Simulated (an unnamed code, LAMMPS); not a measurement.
**Glassy 63SiO2-7Al2O3-11FeO-7MgO-4CaO-4Na2O-4K2O (mol %) (79 atoms): cheaper and dearer calculations compared**

One fixed geometry of glassy 63SiO2-7Al2O3-11FeO-7MgO-4CaO-4Na2O-4K2O (mol %) (79 atoms) is solved on a ladder of settings. A setting counts as converged where the r.m.s. difference of forces stays under 1 % of the r.m.s. force.

Program: the unnamed code. Level of theory: Kohn-Sham DFT, PBE, PAW (set soft_2), plane waves. Results are calculated unless marked as measured.

Report form: the programs' logs are mostly left out.

In doubt: on Fe and Co compounds r2SCAN can change the orbital order between nearby geometries, unless the shell is half filled (step 8), which bears on forces and vibrations.

### Step 1. The starting structure

The cell holds 79 atoms: 17 Si, 4 Al, 3 Fe, 2 Mg, 1 Ca, 2 Na, 2 K and 48 O. Cell: a = 10.346 Å, b = 10.346 Å, c = 10.346 Å, α = 90.0°, β = 90.0°, γ = 90.0°. 79 atoms (17 Si, 4 Al, 3 Fe, 2 Mg, 1 Ca, 2 Na, 2 K, 48 O) placed at random at 2.6 g/cm³, melted at 3000 K for 20 ps at fixed volume with the Buckingham and Coulomb pair potential of Guillot and Sator (Geochim. Cosmochim. Acta 71, 1249 (2007)) with the boron terms of Wang et al. (J. Non-Cryst. Solids 498, 294 (2018)). Quenched from 3000 K to 300 K at 50 K/ps and fixed volume, held 10 ps at zero pressure, then minimised at fixed cell.

Limits known from the start: The quench rate of 50 K/ps is orders of magnitude faster than experiment, which tends to freeze in extra defects. The starting topology of bonds comes from the classical model, and needn't be the one that DFT or experiment would give. Without a Hubbard term or exact exchange, open shells on Fe are likely too delocalised. The Brillouin zone is sampled at Γ only, in a cell whose shortest periodic width is 10 Å.

### Step 2. How the cell was made

A classical potential makes the cell, at a small fraction of what the same run would cost in DFT.

This step: classical MD, Buckingham and Coulomb pair potential of Guillot and Sator (Geochim. Cosmochim. Acta 71, 1249 (2007)) with the boron terms of Wang et al. (J. Non-Cryst. Solids 498, 294 (2018)) (LAMMPS 22 Jul 2025 - Update 4).

Input file in.lmp:

```
# melt-quench of Si17Al4Fe3Mg2Ca1Na2K2O48
units metal
atom_style charge
boundary p p p
region box block 0 10.3521 0 10.3521 0 10.3521
create_box 8 box
mass 1 28.0850   # Si
mass 2 26.9815   # Al
mass 3 55.8450   # Fe
mass 4 24.3050   # Mg
mass 5 40.0780   # Ca
mass 6 22.9898   # Na
mass 7 39.0983   # K
mass 8 15.9990   # O
create_atoms 1 random 17 366946 NULL overlap 1.5 maxtry 2000
create_atoms 2 random 4 366953 NULL overlap 1.5 maxtry 2000
create_atoms 3 random 3 366960 NULL overlap 1.5 maxtry 2000
create_atoms 4 random 2 366967 NULL overlap 1.5 maxtry 2000
create_atoms 5 random 1 366974 NULL overlap 1.5 maxtry 2000
create_atoms 6 random 2 366981 NULL overlap 1.5 maxtry 2000
create_atoms 7 random 2 366988 NULL overlap 1.5 maxtry 2000
create_atoms 8 random 48 366995 NULL overlap 1.5 maxtry 2000
pair_style buck/coul/long 9.0
pair_coeff * * 0.0 1.0 0.0
pair_coeff 1 8 50306.10 0.161 46.2978   # Si-O
pair_coeff 2 8 28538.42 0.172 34.5778   # Al-O
pair_coeff 3 8 13032.93 0.19 0   # Fe-O
pair_coeff 4 8 32652.64 0.178 27.281   # Mg-O
pair_coeff 5 8 155667.70 0.178 42.2597   # Ca-O
pair_coeff 6 8 120303.80 0.17 0   # Na-O
pair_coeff 7 8 2284.77 0.29 0   # K-O
pair_coeff 8 8 9022.79 0.265 85.0921   # O-O
set type 1 charge 1.89
set type 2 charge 1.4175
# [... 30 lines left out ...]
thermo 3333
fix md all npt temp 300 300 0.1 iso 0 0 1
run 10000 post no
unfix md
thermo 100
min_style cg
minimize 0 1e-3 2000 20000
write_dump all custom glass.dump id type xs ys zs modify sort id
```

Command:

```bash
lmp -in in.lmp -log none -nocite
```

### Step 3. Plane-wave single point

This run is the reference for what follows, at a cutoff of 420 eV.

Input file input.yaml:

```yaml
crystal:
  lattice:
    - [10.34557, 0.0, 0.0]
    - [0.0, 10.34557, 0.0]
    - [0.0, 0.0, 10.34557]
  atoms:
    - { symbol: Si, position: [0.85054, 0.06307, 0.21273] }
    - { symbol: Si, position: [0.32306, 0.62159, 0.19988] }
    - { symbol: Si, position: [0.02801, 0.89593, 0.80356] }
    - { symbol: Si, position: [0.42264, 0.25094, 0.9307] }
    - { symbol: Si, position: [0.56862, 0.01324, 0.78743] }
    - { symbol: Si, position: [0.97915, 0.18609, 0.59514] }
    - { symbol: Si, position: [0.41856, 0.76755, 0.72972] }
    - { symbol: Si, position: [0.83459, 0.09905, 0.90773] }
[... 67 atom lines left out ...]
    - { symbol: O, position: [0.87435, 0.29418, 0.55292] }
    - { symbol: O, position: [0.489, 0.64164, 0.66821] }
    - { symbol: O, position: [0.24324, 0.67447, 0.07361] }
    - { symbol: O, position: [0.08464, 0.79771, 0.91427] }
magnetization:
  spin_polarized: true
kpoints:
  mp_grid: { grid: [1, 1, 1] }
hamiltonian:
  xc: pbe
scf:
  occupations: { method: fermi_dirac, width: 0.05 }
  lower_state_search: "off"
output:
  forces: true
  stress: true
  populations: true
  dos:
    method: { smearing: { sigma: 0.08 } }
    de: 0.1
    projected: { site_lists: { Al: [Al], Ca: [Ca], Fe: [Fe], K: [K], Mg: [Mg] } }
  eigenvalues: true
  write_density: true
  write_potential: true
  volumetric_format: npy
```

Command:

```bash
dft run input.yaml --threads 8 --pin off --max-ram 15872MiB --backend cpu --events-out ev --progress --plain --runs-dir out
```

The job ended after 35 s (8 threads of Arm Neoverse V2, shared host; peak memory 2.3 GiB).

The run gave:

* free energy: -65426.5571 eV
* free energy per atom: -828.1843 eV/atom
* SCF cycles: 46
* pressure: -0.2527 GPa
* r.m.s. force component: 0.7213 eV/Å
* longest force: 2.768 eV/Å
* Fermi energy: 5.85 eV
* levels partly filled by over 2 per cent: 3
* total moment: -12 μB
* absolute moment: 12.13 μB
* spilling of the projection: 0.01073

The r.m.s. force component of 0.72 eV/Å and the pressure of -0.25 GPa set the scale for the differences below.

### Step 4. Cutoff 350 eV

The basis is cut, and this run measures the price in accuracy. It goes from 420 to 350 eV.

input.yaml, the sections that differ from step 3:

```yaml
output:
  forces: true
  stress: true
  populations: intrinsic
  dos:
    method: { smearing: { sigma: 0.1 } }
    de: 0.1
    projected: { site_lists: { Al: [Al], Ca: [Ca], Fe: [Fe], K: [K], Mg: [Mg] } }
  eigenvalues: true
basis:
  ecutwfc: "350 eV"
# crystal, magnetization, kpoints, hamiltonian, scf: as in step 3
```

The job ended after 29 s (8 threads; peak memory 1.9 GiB; 3.6 min of CPU time).

The program notes that the cutoff lies under the one recommended for these potentials.

Forces differ from the reference by 6.9 meV/Å r.m.s., 0.95 % of their size, within a tolerance of 1 %; the energy by +53 meV/atom and the pressure by -0.025 GPa.

### Step 5. Support functions medium

With localised support functions most steps grow linearly with size, though the diagonalisation grows faster unless the density matrix is cut; this run measures error and cost at this size. Besides, the program derives a nominal cutoff of 464 eV for this run, against the reference's 420.

This step: Kohn-Sham DFT, PBE, PAW (set soft_2), localised support functions (medium) (unnamed code).

input.yaml, the sections that differ from step 4:

```yaml
scf:
  occupations: { method: fermi_dirac, width: 0.05 }
  eigensolver: { kind: { support_functions: { accuracy: medium } } }
  max_iter: 150
  lower_state_search: "off"
output:
  forces: true
  stress: true
  populations: true
  dos:
    method: { smearing: { sigma: 0.1 } }
    de: 0.1
    projected: { site_lists: { Al: [Al], Ca: [Ca], Fe: [Fe], K: [K], Mg: [Mg] } }
# crystal, magnetization, kpoints, hamiltonian: as in step 4
# basis: removed
```

The job ended after 5.6 min (8 threads; peak memory 3.7 GiB; 44 min of CPU time).

The program notes that the band table was not solved further than the SCF left it, the stability of the SCF solution was not settled and it switched symmetry off.

Keys that differ from the reference: support_functions.accuracy = "medium" and scf.max_iter = 150.

Forces differ from the reference by 0.83 meV/Å r.m.s., 0.11 % of their size, well within a tolerance of 1 %; the energy by -4.9 meV/atom. It took 5.6 min and 46 cycles; the reference's time can't be set against it, since the two runs asked for unlike analyses.

### Step 6. Own harder PAW set (930 eV)

Another set of potentials is tried, to see how much of the result hangs on them. The valence count goes from 482 to 514 electrons, so the frozen core changes too. Besides, the cutoff goes from 420 to 930 eV.

This step: Kohn-Sham DFT, PBE, PAW (dft set), plane waves (unnamed code).

input.yaml, the sections that differ from step 5:

```yaml
hamiltonian:
  xc: pbe
  pseudopotentials: { kind: paw, source: dft }
scf:
  occupations: { method: fermi_dirac, width: 0.05 }
  lower_state_search: "off"
output:
  forces: true
  stress: true
  populations: true
  dos:
    method: { smearing: { sigma: 0.15 } }
    de: 0.1
    projected: { site_lists: { Al: [Al], Ca: [Ca], Fe: [Fe], K: [K], Mg: [Mg] } }
  eigenvalues: true
# crystal, magnetization, kpoints: as in step 5
```

The job ended after 2.3 min (8 threads; peak memory 7.7 GiB; 18 min of CPU time).

Keys that differ from the reference: hamiltonian.pseudopotentials.kind = "paw" and hamiltonian.pseudopotentials.source = "dft".

Forces differ from the reference by 7.0 meV/Å r.m.s., 0.97 % of their size; the pressure by -0.040 GPa. It took 2.3 min and 60 cycles; the reference's time can't be set against it, since the two runs asked for unlike analyses.

### Step 7. Cutoff 500 eV

The basis is enlarged, to see how much basis error the reference still holds. It goes from 420 to 500 eV.

This step: Kohn-Sham DFT, PBE, PAW (set soft_2), plane waves (unnamed code).

input.yaml, the sections that differ from step 6:

```yaml
hamiltonian:
  xc: pbe
output:
  forces: true
  stress: true
  populations: intrinsic
  dos:
    method: { smearing: { sigma: 0.08 } }
    de: 0.1
    projected: { site_lists: { Al: [Al], Ca: [Ca], Fe: [Fe], K: [K], Mg: [Mg] } }
  eigenvalues: true
basis:
  ecutwfc: "500 eV"
# crystal, magnetization, kpoints, scf: as in step 6
```

It took 46 s on 8 threads; peak memory 2.9 GiB.

Forces differ from the reference by 0.55 meV/Å r.m.s., 0.076 % of their size, well within a tolerance of 1 %; the energy by -3.3 meV/atom.

### Step 8. Functional r2SCAN (500 eV)

The meta-GGA r2SCAN uses the kinetic energy density as well as the density and its gradient. Besides, the cutoff goes from 420 to 500 eV.

This step: Kohn-Sham DFT, r2SCAN, PAW (set soft_2), plane waves (unnamed code).

Changes to input.yaml since step 7:

```diff
@@ -12,3 +12,3 @@
 hamiltonian:
-  xc: pbe
+  xc: r2scan
 scf:
@@ -19,3 +19,3 @@
   stress: true
-  populations: intrinsic
+  populations: true
   dos:
@@ -25,3 +25 @@
   eigenvalues: true
-basis:
-  ecutwfc: "500 eV"
```

Wall time 2.5 min (8 threads); peak memory 4.4 GiB; 20 min of CPU time.

Forces differ from the reference by 167 meV/Å r.m.s., 23 % of their size; the pressure by -4.3 GPa. It took 2.5 min and 39 cycles; the reference's time can't be set against it, since the two runs asked for unlike analyses.

### Step 9. Functional LDA

LDA has no gradient correction and tends to overbind.

This step: Kohn-Sham DFT, LDA, PAW (set soft_2), plane waves (unnamed code).

Changes to input.yaml since step 8:

```diff
@@ -12,3 +12,3 @@
 hamiltonian:
-  xc: r2scan
+  xc: lda
 scf:
@@ -21,3 +21,3 @@
   dos:
-    method: { smearing: { sigma: 0.08 } }
+    method: { smearing: { sigma: 0.1 } }
     de: 0.1
```

Elapsed: 29 s, on 8 threads; peak memory 2.2 GiB.

Forces differ from the reference by 161 meV/Å r.m.s., 22 % of their size; the pressure by -6.7 GPa.

### Step 10. Other settings

Changed here: hamiltonian.pseudopotentials.kind = "nc" and scf.algorithm = "density_mixing".

This step: Kohn-Sham DFT, PBE, norm-conserving pseudopotentials, plane waves (unnamed code).

Changes to input.yaml since step 9:

```diff
@@ -12,3 +12,4 @@
 hamiltonian:
-  xc: lda
+  xc: pbe
+  pseudopotentials: { kind: nc }
 scf:
@@ -16,2 +17,3 @@
   lower_state_search: "off"
+  algorithm: density_mixing
 output:
@@ -21,3 +23,3 @@
   dos:
-    method: { smearing: { sigma: 0.1 } }
+    method: { smearing: { sigma: 0.08 } }
     de: 0.1
```

It took 2.1 min on 8 threads; peak memory 8.4 GiB; 16 min of CPU time.

Forces differ from the reference by 22 meV/Å r.m.s., 3.1 % of their size; the pressure by +0.046 GPa. It took 2.1 min and 49 cycles; the reference's time can't be set against it, since the two runs asked for unlike analyses.

### Step 11. What each setting buys

Differences are against the plane-wave reference (Kohn-Sham DFT, PBE, PAW (set soft_2), plane waves), whose r.m.s. force component is 0.721 eV/Å. Energies are set beside the reference only for runs with its functional, potentials and electron count. The program adds a Pulay correction for the finite basis to its stress, so pressure follows the cutoff otherwise than in a code without one. Times are for 8 threads of Arm Neoverse V2, shared host. The reference's time includes grids, which some other runs skip.

```tsv
run	Δ force, r.m.s. (meV/Å)	share of r.m.s. force (%)	Δ energy (meV/atom)	Δ pressure (GPa)	cycles	time	host memory (GiB)	moment (μB)
reference	-	-	-	-	46	35 s	2.3	-12.0
cutoff 350 eV	6.88	0.954	52.5	-0.0247	48	29 s	1.9	-12.0
support functions medium	0.829	0.115	-4.85	3.0e-4	46	5.6 min	3.7	-12.0
own harder PAW set (930 eV)	6.98	0.968	-	-0.0402	60	2.3 min	7.7	-12.0
cutoff 500 eV	0.552	0.0765	-3.28	0.0149	48	46 s	2.9	-12.0
functional r2SCAN (500 eV)	167	23.2	-	-4.27	39	2.5 min	4.4	-12.0
functional LDA	161	22.3	-	-6.72	43	29 s	2.2	-12.0
hamiltonian.pseudopotentials.kind = "nc" and scf.algorithm = "density_mixing"	22.1	3.07	-	0.0456	49	2.1 min	8.4	-12.0
```

(Part 1 of 2 ends here.)

[Logs are printed without paths, hosts, clocks, repeated set-up lines and the standing remarks that a program may print on its own settings, such as how far it seeks lower states.]

[Hosts, paths, dates, database ids (printed as entryN), source tags and the programs' standing remarks are cut or masked in the printed files.]
